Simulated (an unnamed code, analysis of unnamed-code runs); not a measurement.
# LaScO3 (Pnma), nudged elastic band: V_O hop (3.0 Å) (q = 0), part 3 of 4

Wanted: path and barrier of a jump of O in LaScO3 (Pnma) at charge 0. The case: V_O hop (3.0 Å), in a cell of 40 host atoms with 1 O taken out.

unnamed code; plane-wave PAW DFT, PBE; nudged elastic band between two relaxed defect structures.

So far: The starting structure; Relaxation of the start point, charge 0; Relaxation of the end point, charge 0.

## Step 4: Nudged elastic band, charge 0

5 movable images are laid between the ends on straight lines. Each image feels the true force across the path and a spring force along it. The highest image is set to climb to the top of the path.

This step: plane-wave PAW DFT, PBE; nudged elastic band between two relaxed defect structures.

q0.neb/input.yaml reads:

```yaml
crystal:
  lattice:
    - [0.0, 8.14383348, 5.69789441]
    - [5.83496955, 0.0, 5.69789441]
    - [5.83496955, 8.14383348, 0.0]
  atoms:
    - { symbol: La, position: [0.15956892, 0.86522034, 0.09018963] }
    - { symbol: La, position: [0.65925685, 0.35702694, 0.59051792] }
    - { symbol: La, position: [0.35293811, 0.15478987, 0.39161864] }
    - { symbol: La, position: [0.85812959, 0.64956454, 0.89684497] }
    - { symbol: La, position: [0.13743168, 0.3441174, 0.11232518] }
    - { symbol: La, position: [0.6381623, 0.85580679, 0.61161074] }
    - { symbol: La, position: [0.34864485, 0.63670618, 0.40867459] }
    - { symbol: La, position: [0.84110221, 0.14425574, 0.90111421] }
    - { symbol: Sc, position: [0.25002425, 0.74823364, 0.7521657] }
    - { symbol: Sc, position: [0.74849305, 0.24982278, 0.24845608] }
    - { symbol: Sc, position: [0.24328594, 0.24989942, 0.75078419] }
    - { symbol: Sc, position: [0.75151702, 0.75200358, 0.25091033] }
    - { symbol: Sc, position: [-0.00114127, 0.50468062, 0.49823578] }
    - { symbol: Sc, position: [0.49897367, -0.00578508, 0.00648587] }
    - { symbol: Sc, position: [0.00131183, -0.002975, 0.50127525] }
    - { symbol: Sc, position: [0.49760084, 0.50066703, -0.0002583] }
    - { symbol: O, position: [0.30164323, 0.59261413, 0.94812112] }
    - { symbol: O, position: [0.81422825, 0.09420461, 0.43552586] }
    - { symbol: O, position: [0.0919601, 0.30649459, 0.65829743] }
    - { symbol: O, position: [0.59146762, 0.80699195, 0.1577962] }
    - { symbol: O, position: [0.90780234, 0.69611283, 0.34196046] }
    - { symbol: O, position: [0.1938757, 0.90434348, 0.55667857] }
    - { symbol: O, position: [0.69307403, 0.40513632, 0.05588994] }
    - { symbol: O, position: [0.17607433, 0.52194888, 0.77510471] }
    - { symbol: O, position: [0.67061787, 0.03080947, 0.26889119] }
    - { symbol: O, position: [0.03012512, 0.17812938, 0.02825019] }
    - { symbol: O, position: [0.52587952, 0.67249012, 0.52636941] }
    - { symbol: O, position: [0.280977, 0.51607043, 0.28155528] }
    - { symbol: O, position: [0.76904775, 0.03283072, 0.77107549] }
    - { symbol: O, position: [0.02758978, 0.27404465, 0.42667743] }
    - { symbol: O, position: [0.52063381, 0.77466266, 0.92662943] }
    - { symbol: O, position: [0.3230937, 0.97213605, 0.72920126] }
    - { symbol: O, position: [0.82306226, 0.4785422, 0.22218089] }
    - { symbol: O, position: [0.47866273, 0.32315106, 0.48070829] }
    - { symbol: O, position: [0.96818386, 0.82881169, 0.9687976] }
    - { symbol: O, position: [0.22151423, 0.98676461, 0.21961775] }
    - { symbol: O, position: [0.72341075, 0.47496825, 0.72386272] }
    - { symbol: O, position: [0.47465896, 0.22337709, 0.07368109] }
    - { symbol: O, position: [0.98087419, 0.72058088, 0.57913474] }
basis:
  ecutwfc: 420
  xc_grid: 2
hamiltonian:
  xc: pbe
kpoints:
  mp_grid: { grid: [1, 1, 1] }
scf:
  occupations: { method: fixed }
  max_iter: 60
output:
  forces: true
neb:
  images: 5
  f_tol: 0.03
  climbing: true
  initial_path: linear
  max_iterations: 45
  order_check: false
  final_atoms:
    - { symbol: La, position: [0.15529594, 0.85587796, 0.09579371] }
    - { symbol: La, position: [0.65275733, 0.36085792, 0.59575487] }
[... 3 atom lines left out ...]
    - { symbol: La, position: [0.63864313, 0.85206008, 0.60555275] }
    - { symbol: La, position: [0.34105357, 0.64559704, 0.40557277] }
[... 2 atom lines left out ...]
    - { symbol: Sc, position: [0.7546987, 0.24736935, 0.24824019] }
    - { symbol: Sc, position: [0.24738575, 0.24489041, 0.75359263] }
[... 6 atom lines left out ...]
    - { symbol: O, position: [0.80951356, 0.09396596, 0.43946028] }
    - { symbol: O, position: [0.09477984, 0.30735679, 0.65549589] }
[... 4 atom lines left out ...]
    - { symbol: O, position: [0.18194187, 0.53055189, 0.75798553] }
[... 1 atom line left out ...]
    - { symbol: O, position: [0.02552836, 0.18116787, 0.02383484] }
    - { symbol: O, position: [0.52892569, 0.678041, 0.52859778] }
[... 4 atom lines left out ...]
    - { symbol: O, position: [0.32415293, 0.97361128, 0.72872687] }
[... 1 atom line left out ...]
    - { symbol: O, position: [0.40652494, 0.19246409, 0.8422028] }
[... 4 atom lines left out ...]
    - { symbol: O, position: [0.98088247, 0.72247196, 0.57538234] }
```

On the command line:

```bash
dft run input.yaml --threads 4 --pin off --max-ram 7536MiB --backend cpu --events-out ev --progress --plain --runs-dir out
```

Numbers of over 12 decimals in the logs are rounded to 6 here.

Log:

```text
[...]
Warning: neb: disabling space-group detection — the band's intermediate images generally break the endpoint symmetry, so no spatial operation reduces the k-mesh or symmetrises the density, except that a semilocal band can use its path's symmetry ahead of [...]
[...]
parallel-image band execution: 4 concurrent image workers
NEB image 0
Crystal: 39 atoms, lattice volume = 541.517 Å³
Basis set: ecut = 420 eV, 10651 PW (Γ), exchange–correlation on 144×120×144 points (8 copies of the dense FFT grid, shifted against one another)
Bands: 196, of which v1, the nominal top of the filled ones, is band 157 counted from 1 (156 counted from 0)
Symmetry: 1 space group operations
k-points: 1
[...]
SCF iter   1: F=—  HF=-80214.726252 eV  |F-HF|=—  |Δ(HF+E_count)|=         —  Δρ=5.02e-3  dr2=2.56e-1  ethr=1.77e-3  ⟨swp⟩=4.0  Hψ=685  notcnv=0  defer=36
[...]
SCF iter   9: F=-80214.660082 eV  HF=-80214.660082 eV  |F-HF|=1.05e-9  |Δ(HF+E_count)|=   9.91e-8  Δρ=1.93e-6  dr2=2.56e-8  ethr=3.18e-11  ⟨swp⟩=6.0  Hψ=673  notcnv=0
SCF 1 converged in 9 iterations: F = -80214.660082 eV  dr2 = 2.56e-8
[...]
NSCF: frozen V_eff on 1 k-points
NEB image 6
SCF iter   1: F=—  HF=-80214.976112 eV  |F-HF|=—  |Δ(HF+E_count)|=         —  Δρ=5.00e-3  dr2=2.91e-1  ethr=1.77e-3  ⟨swp⟩=4.0  Hψ=686  notcnv=0  defer=36
[...]
SCF iter   9: F=-80214.902316 eV  HF=-80214.902316 eV  |F-HF|=4.67e-9  |Δ(HF+E_count)|=   1.44e-7  Δρ=2.26e-6  dr2=3.06e-8  ethr=3.18e-11  ⟨swp⟩=6.0  Hψ=670  notcnv=0
SCF 2 converged in 9 iterations: F = -80214.902316 eV  dr2 = 3.06e-8
[...]
NEB end point (image 0): max|allowed force component| = 3.750e-3 eV/Å (the criterion of neb.relax_end_points is 1.000e-2)
NEB end point (image 6): max|allowed force component| = 9.710e-3 eV/Å (the criterion of neb.relax_end_points is 1.000e-2)
NEB image 1
SCF iter   1: F=—  HF=-80213.958551 eV  |F-HF|=—  |Δ(HF+E_count)|=         —  Δρ=5.98e-3  dr2=6.30e-1  ethr=1.77e-3  ⟨swp⟩=4.0  Hψ=678  notcnv=0  defer=35
[...]
SCF iter   9: F=-80213.786385 eV  HF=-80213.786385 eV  |F-HF|=5.53e-10  |Δ(HF+E_count)|=   2.14e-7  Δρ=3.18e-6  dr2=7.08e-8  ethr=3.18e-11  ⟨swp⟩=4.0  Hψ=837  notcnv=0
SCF 3 converged in 9 iterations: F = -80213.786385 eV  dr2 = 7.08e-8
NEB image 2
SCF iter   1: F=—  HF=-80211.682761 eV  |F-HF|=—  |Δ(HF+E_count)|=         —  Δρ=7.51e-3  dr2=1.22e0  ethr=1.77e-3  ⟨swp⟩=5.0  Hψ=678  notcnv=0  defer=36
[...]
SCF iter  10: F=-80211.406883 eV  HF=-80211.406883 eV  |F-HF|=7.48e-9  |Δ(HF+E_count)|=   8.82e-8  Δρ=2.54e-6  dr2=3.88e-8  ethr=3.18e-11  ⟨swp⟩=6.0  Hψ=813  notcnv=0
SCF 4 converged in 10 iterations: F = -80211.406883 eV  dr2 = 3.88e-8
NEB image 3
SCF iter   1: F=—  HF=-80210.092569 eV  |F-HF|=—  |Δ(HF+E_count)|=         —  Δρ=7.13e-3  dr2=8.82e-1  ethr=1.77e-3  ⟨swp⟩=6.0  Hψ=682  notcnv=0  defer=37
[...]
SCF iter  10: F=-80209.868182 eV  HF=-80209.868182 eV  |F-HF|=1.46e-9  |Δ(HF+E_count)|=   2.46e-8  Δρ=2.34e-6  dr2=3.30e-8  ethr=3.18e-11  ⟨swp⟩=6.0  Hψ=657  notcnv=0
SCF 5 converged in 10 iterations: F = -80209.868182 eV  dr2 = 3.30e-8
NEB image 4
SCF iter   1: F=—  HF=-80211.582156 eV  |F-HF|=—  |Δ(HF+E_count)|=         —  Δρ=7.29e-3  dr2=1.09e0  ethr=1.77e-3  ⟨swp⟩=5.0  Hψ=679  notcnv=0  defer=36
[...]
SCF iter  10: F=-80211.328122 eV  HF=-80211.328122 eV  |F-HF|=5.52e-9  |Δ(HF+E_count)|=   8.16e-8  Δρ=2.10e-6  dr2=2.69e-8  ethr=3.18e-11  ⟨swp⟩=5.0  Hψ=672  notcnv=0
SCF 6 converged in 10 iterations: F = -80211.328122 eV  dr2 = 2.69e-8
NEB image 5
SCF iter   1: F=—  HF=-80214.021057 eV  |F-HF|=—  |Δ(HF+E_count)|=         —  Δρ=5.96e-3  dr2=6.19e-1  ethr=1.77e-3  ⟨swp⟩=4.0  Hψ=679  notcnv=0  defer=36
[...]
SCF iter   9: F=-80213.849038 eV  HF=-80213.849038 eV  |F-HF|=9.31e-10  |Δ(HF+E_count)|=   2.34e-7  Δρ=2.97e-6  dr2=5.96e-8  ethr=3.18e-11  ⟨swp⟩=6.0  Hψ=793  notcnv=0
SCF 7 converged in 9 iterations: F = -80213.849038 eV  dr2 = 5.96e-8
NEB iter   1: max|band force component| = 1.133e1 eV/Å  barrier→ = 4.7919 eV  barrier← = 5.0341 eV  Δτ_max = 0.2000 Å  (66 SCF iters)
NEB image 1
[...]
iter 1 solved again at ethr=1.41e-4 eV; its pass at ethr=3.10e-3 eV (dr2=4.43e-1 eV) is discarded
[...]
SCF iter   9: F=-80214.043477 eV  HF=-80214.043477 eV  |F-HF|=4.07e-8  |Δ(HF+E_count)|=   1.85e-7  Δρ=4.28e-6  dr2=8.98e-8  ethr=3.18e-11  ⟨swp⟩=5.0  Hψ=667  notcnv=0
SCF 8 converged in 9 iterations: F = -80214.043477 eV  dr2 = 8.98e-8
NEB image 2
[...]
SCF iter  10: F=-80212.554763 eV  HF=-80212.554763 eV  |F-HF|=1.70e-8  |Δ(HF+E_count)|=   2.17e-8  Δρ=2.86e-6  dr2=5.27e-8  ethr=3.18e-11  ⟨swp⟩=3.0  Hψ=799  notcnv=0
SCF 9 converged in 10 iterations: F = -80212.554763 eV  dr2 = 5.27e-8
NEB image 3
[...]
SCF iter  10: F=-80211.613665 eV  HF=-80211.613665 eV  |F-HF|=2.70e-8  |Δ(HF+E_count)|=   8.88e-8  Δρ=3.62e-6  dr2=6.71e-8  ethr=3.18e-11  ⟨swp⟩=5.0  Hψ=665  notcnv=0
SCF 10 converged in 10 iterations: F = -80211.613665 eV  dr2 = 6.71e-8
NEB image 4
[...]
SCF iter  10: F=-80212.541443 eV  HF=-80212.541443 eV  |F-HF|=5.43e-9  |Δ(HF+E_count)|=   1.89e-9  Δρ=3.40e-6  dr2=5.87e-8  ethr=3.18e-11  ⟨swp⟩=3.0  Hψ=793  notcnv=0
SCF 11 converged in 10 iterations: F = -80212.541443 eV  dr2 = 5.87e-8
NEB image 5
[...]
SCF iter  10: F=-80214.095685 eV  HF=-80214.095685 eV  |F-HF|=6.69e-10  |Δ(HF+E_count)|=   1.33e-8  Δρ=2.19e-6  dr2=2.44e-8  ethr=3.18e-11  ⟨swp⟩=4.0  Hψ=554  notcnv=0
SCF 12 converged in 10 iterations: F = -80214.095685 eV  dr2 = 2.44e-8
NEB iter   2: max|band force component| = 4.213e0 eV/Å  barrier→ = 3.0464 eV  barrier← = 3.2887 eV  Δτ_max = 0.1690 Å  (49 SCF iters)
NEB image 1
[...]
SCF iter   9: F=-80214.249201 eV  HF=-80214.249201 eV  |F-HF|=6.80e-9  |Δ(HF+E_count)|=   7.27e-8  Δρ=1.43e-6  dr2=1.09e-8  ethr=3.18e-11  ⟨swp⟩=5.0  Hψ=654  notcnv=0
SCF 13 converged in 9 iterations: F = -80214.249201 eV  dr2 = 1.09e-8
NEB image 2
[...]
SCF iter   9: F=-80213.030640 eV  HF=-80213.030640 eV  |F-HF|=3.46e-8  |Δ(HF+E_count)|=   2.63e-7  Δρ=4.31e-6  dr2=9.59e-8  ethr=3.18e-11  ⟨swp⟩=5.0  Hψ=670  notcnv=0
SCF 14 converged in 9 iterations: F = -80213.030640 eV  dr2 = 9.59e-8
NEB image 3
[...]
NEB iter  13: max|band force component| = 4.474e-2 eV/Å  barrier→ = 1.8044 eV  barrier← = 2.0466 eV  CI = image 3  Δτ_max = 0.0110 Å  (32 SCF iters)
NEB iter  14: max|band force component| = 3.839e-2 eV/Å  barrier→ = 1.8030 eV  barrier← = 2.0453 eV  CI = image 3  Δτ_max = 0.0110 Å  (29 SCF iters)
NEB iter  15: max|band force component| = 3.603e-2 eV/Å  barrier→ = 1.8018 eV  barrier← = 2.0440 eV  CI = image 3  Δτ_max = 0.0110 Å  (30 SCF iters)
NEB iter  16: max|band force component| = 2.920e-2 eV/Å  barrier→ = 1.8006 eV  barrier← = 2.0429 eV  CI = image 3  Δτ_max = 0.0110 Å  (29 SCF iters)
NEB iter  17: max|band force component| = 4.591e-2 eV/Å  barrier→ = 1.7995 eV  barrier← = 2.0418 eV  CI = image 3  Δτ_max = 0.0220 Å  (6 SCF iters)
NEB iter  18: max|band force component| = 4.195e-2 eV/Å  barrier→ = 1.7976 eV  barrier← = 2.0398 eV  CI = image 3  Δτ_max = 0.0220 Å  (33 SCF iters)
NEB iter  19: max|band force component| = 4.472e-2 eV/Å  barrier→ = 1.7962 eV  barrier← = 2.0385 eV  CI = image 3  Δτ_max = 0.0110 Å  (34 SCF iters)
NEB iter  20: max|band force component| = 2.916e-2 eV/Å  barrier→ = 1.7953 eV  barrier← = 2.0376 eV  CI = image 3  Δτ_max = 0.0096 Å  (30 SCF iters)
NEB iter  21: max|band force component| = 3.252e-2 eV/Å  barrier→ = 1.7948 eV  barrier← = 2.0370 eV  CI = image 3  Δτ_max = 0.0110 Å  (6 SCF iters)
NEB image 1
[...]
SCF iter   5: F=-80214.359571 eV  HF=-80214.359571 eV  |F-HF|=5.54e-9  |Δ(HF+E_count)|=   1.76e-7  Δρ=2.90e-6  dr2=3.82e-8  ethr=3.18e-11  ⟨swp⟩=3.0  Hψ=795  notcnv=0
SCF 100 converged in 5 iterations: F = -80214.359571 eV  dr2 = 3.82e-8
NEB image 2
[...]
SCF iter   6: F=-80213.596717 eV  HF=-80213.596717 eV  |F-HF|=4.81e-8  |Δ(HF+E_count)|=   7.72e-8  Δρ=3.86e-6  dr2=7.00e-8  ethr=3.18e-11  ⟨swp⟩=5.0  Hψ=648  notcnv=0
SCF 101 converged in 6 iterations: F = -80213.596717 eV  dr2 = 7.00e-8
NEB image 3
[...]
SCF iter   6: F=-80212.865570 eV  HF=-80212.865570 eV  |F-HF|=8.40e-9  |Δ(HF+E_count)|=   2.22e-8  Δρ=2.13e-6  dr2=2.34e-8  ethr=3.18e-11  ⟨swp⟩=4.0  Hψ=647  notcnv=0
SCF 102 converged in 6 iterations: F = -80212.865570 eV  dr2 = 2.34e-8
NEB image 4
[...]
SCF iter   7: F=-80213.579177 eV  HF=-80213.579177 eV  |F-HF|=2.92e-9  |Δ(HF+E_count)|=   5.91e-9  Δρ=1.22e-6  dr2=7.76e-9  ethr=3.18e-11  ⟨swp⟩=4.0  Hψ=546  notcnv=0
SCF 103 converged in 7 iterations: F = -80213.579177 eV  dr2 = 7.76e-9
NEB image 5
[...]
SCF iter   5: F=-80214.590079 eV  HF=-80214.590079 eV  |F-HF|=2.42e-9  |Δ(HF+E_count)|=   1.72e-7  Δρ=3.72e-6  dr2=6.54e-8  ethr=3.18e-11  ⟨swp⟩=3.0  Hψ=793  notcnv=0
SCF 104 converged in 5 iterations: F = -80214.590079 eV  dr2 = 6.54e-8
NEB image 1
[...]
NEB image 2
[...]
NEB image 4
[...]
NEB image 5
[...]
NEB image 3
[...]
the band table was solved once a step of the walk had ended and its energy, with any forces and stress, was formed, with the checks that follow a solve (978 applications of the Hamiltonian). They found nothing against the state; [...]
NEB iter  22: max|band force component| = 2.847e-2 eV/Å  barrier→ = 1.7945 eV  barrier← = 2.0367 eV  CI = image 3  Δτ_max = 0.0000 Å  (29 SCF iters)
SCF converged after 6 iterations
Free energy (F): -80212.865570 eV
[...]
Internal energy: -80212.865570 eV  (E = F + TS)
E sigma→0 (E₀):  -80212.865570 eV
Fermi energy:    12.703209 eV
[...]
--- Forces (eV/Å), atoms counted from 1 ---
  atom   1  La     0.00296870    -0.00061936     0.00136676
  atom   2  La    -0.00018239    -0.00747009     0.00386316
  [... 3 atoms left out ...]
  atom   6  La     0.00115269    -0.00257903     0.00378906
  atom   7  La     0.00032881    -0.00282487     0.00137943
  [... 2 atoms left out ...]
  atom  10  Sc    -0.00094238     0.00181215     0.00171747
  atom  11  Sc     0.00043337    -0.00023760     0.00085796
  [... 6 atoms left out ...]
  atom  18  O     -0.00162152     0.00193954    -0.00095316
  [... 5 atoms left out ...]
  atom  24  O     -0.00196280     0.00273475    -0.00147947
  [... 1 atom left out ...]
  atom  26  O     -0.00099679    -0.00292167    -0.00172918
  [... 5 atoms left out ...]
  atom  32  O      0.00004098     0.00005439    -0.00140860
  [... 1 atom left out ...]
  atom  34  O     -0.00078595     0.00179828    -0.00144291
  [... 5 atoms left out ...]
  max |Σ_I F_I| component: 4.92e-5 eV/Å
--- Band table (eV) ---
[...]
this run last wrote the band of iteration 22 to <dir>; this run last wrote the band within `neb.f_tol` of iteration 20 to <dir>
--- NEB band (7 images, 22 band iterations, 754 SCF iterations) ---
  forward barrier  = 1.794512 eV
  backward barrier = 2.036746 eV
  climbing image's point = of an order that was not read
  energies are F+E_penalty+E_count in eV, relative to image 0
  image     s (Å)  Δ vs image 0  max|band force component| (eV/Å)
      0    0.0000      0.000000                                 —
      1    0.6625      0.300511                          1.203e-2
      2    1.3250      1.063365                          2.341e-2
  *   3    1.9869      1.794512                          8.509e-3
      4    2.6468      1.080905                          2.847e-2
      5    3.3049      0.070003                          7.448e-3
      6    3.9629     -0.242234                                 —
  climbing-image geometry (image 3):
  cell:  # Å, volume = 541.5167 Å³
    - [0.0, 8.14383348, 5.69789441]
    - [5.83496955, 0.0, 5.69789441]
    - [5.83496955, 8.14383348, 0.0]
  atoms:
    - { symbol: La, position: [0.147974, 0.869934, 0.101404] }
    - { symbol: La, position: [0.678068, 0.375809, 0.574066] }
    - { symbol: La, position: [0.344262, 0.161458, 0.384571] }
    - { symbol: La, position: [0.860963, 0.649430, 0.896117] }
    - { symbol: La, position: [0.136976, 0.352284, 0.108932] }
    - { symbol: La, position: [0.630349, 0.880578, 0.606782] }
    - { symbol: La, position: [0.339492, 0.657392, 0.405364] }
    - { symbol: La, position: [0.853757, 0.149644, 0.886963] }
    - { symbol: Sc, position: [0.249452, 0.748894, 0.754201] }
    - { symbol: Sc, position: [0.759334, 0.243766, 0.239539] }
    - { symbol: Sc, position: [0.253891, 0.246070, 0.745612] }
    - { symbol: Sc, position: [0.746133, 0.760058, 0.252291] }
    - { symbol: Sc, position: [-0.001922, 0.512711, 0.501205] }
    - { symbol: Sc, position: [0.502730, -0.006669, 0.004162] }
    - { symbol: Sc, position: [-0.000170, -0.001025, 0.498314] }
    - { symbol: Sc, position: [0.497299, 0.507713, -0.002256] }
    - { symbol: O, position: [0.294219, 0.596076, 0.954228] }
    - { symbol: O, position: [0.864424, 0.071859, 0.390114] }
    - { symbol: O, position: [0.094799, 0.306770, 0.650453] }
    - { symbol: O, position: [0.591663, 0.810511, 0.156432] }
    - { symbol: O, position: [0.894700, 0.692965, 0.353949] }
    - { symbol: O, position: [0.182409, 0.910474, 0.568364] }
    - { symbol: O, position: [0.684700, 0.404485, 0.063547] }
    - { symbol: O, position: [0.171223, 0.521459, 0.781682] }
    - { symbol: O, position: [0.651341, 0.031366, 0.296185] }
    - { symbol: O, position: [0.017042, 0.185107, 0.022253] }
    - { symbol: O, position: [0.515730, 0.677037, 0.527232] }
    - { symbol: O, position: [0.279607, 0.517417, 0.283331] }
    - { symbol: O, position: [0.771193, 0.027058, 0.770452] }
    - { symbol: O, position: [0.028160, 0.276577, 0.420154] }
    - { symbol: O, position: [0.512521, 0.783826, 0.922549] }
    - { symbol: O, position: [0.304692, 0.968583, 0.748975] }
    - { symbol: O, position: [0.811051, 0.475384, 0.241933] }
    - { symbol: O, position: [0.511252, 0.200796, 0.633535] }
    - { symbol: O, position: [0.958973, 0.827386, 0.976581] }
    - { symbol: O, position: [0.239581, 0.951759, 0.233219] }
    - { symbol: O, position: [0.730029, 0.464214, 0.734343] }
    - { symbol: O, position: [0.455540, 0.233327, 0.067825] }
    - { symbol: O, position: [0.983041, 0.717586, 0.582920] }
```

The job ended after 11 min (4 threads of Arm Neoverse N1, shared host; peak memory 2.2 GiB).

The path, image by image:

```tsv
image	path (Å)	energy (eV)	O34: x, y, z (Å)
0	0.000	0.0000	4.690, 7.813, 4.569
1	0.663	0.3005	4.668, 8.224, 4.504
2	1.325	1.0634	4.658, 8.768, 4.308
3	1.987	1.7945	4.868, 9.323, 4.057
4	2.647	1.0809	5.197, 9.767, 3.769
5	3.305	0.0700	5.626, 10.083, 3.518
6	3.963	-0.2422	6.037, 10.169, 3.413
```

Read from the output:

```
free energy      : -80212.8656 eV
barrier forward  : 1.795 eV
barrier backward : 2.037 eV
end less start   : -0.2422 eV
hop length       : 2.950 Å
```

Track of the atom that was set to move:

```tsv
image	x (Å)	y (Å)	z (Å)	nearest neighbour	distance (Å)
0	4.69	7.813	4.569	Sc	2.119
1	4.668	8.224	4.504	Sc	2.049
2	4.658	8.768	4.308	Sc	1.981
3	4.868	9.323	4.057	Sc	1.924
4	5.197	9.767	3.769	Sc	1.961
5	5.626	10.08	3.518	Sc	2.057
6	6.037	10.17	3.413	Sc	2.118
```

The band met its tolerance of 0.03 eV/Å after 22 iterations, with image 3 on top (the start counts as 0). O34, which moves farthest between the ends, has 2 Sc at 2.12 Å and 1 La at 2.41 Å nearest at the start and 1 Sc at 1.92 Å at the top.

[end of part 3 of 4]

[Logs are printed without paths, hosts, clocks, repeated set-up lines and the standing remarks that a program may print on its own settings, such as how far it seeks lower states.]

[Hosts, paths, dates, database ids (printed as entryN), source tags and the programs' standing remarks are cut or masked in the printed files.]
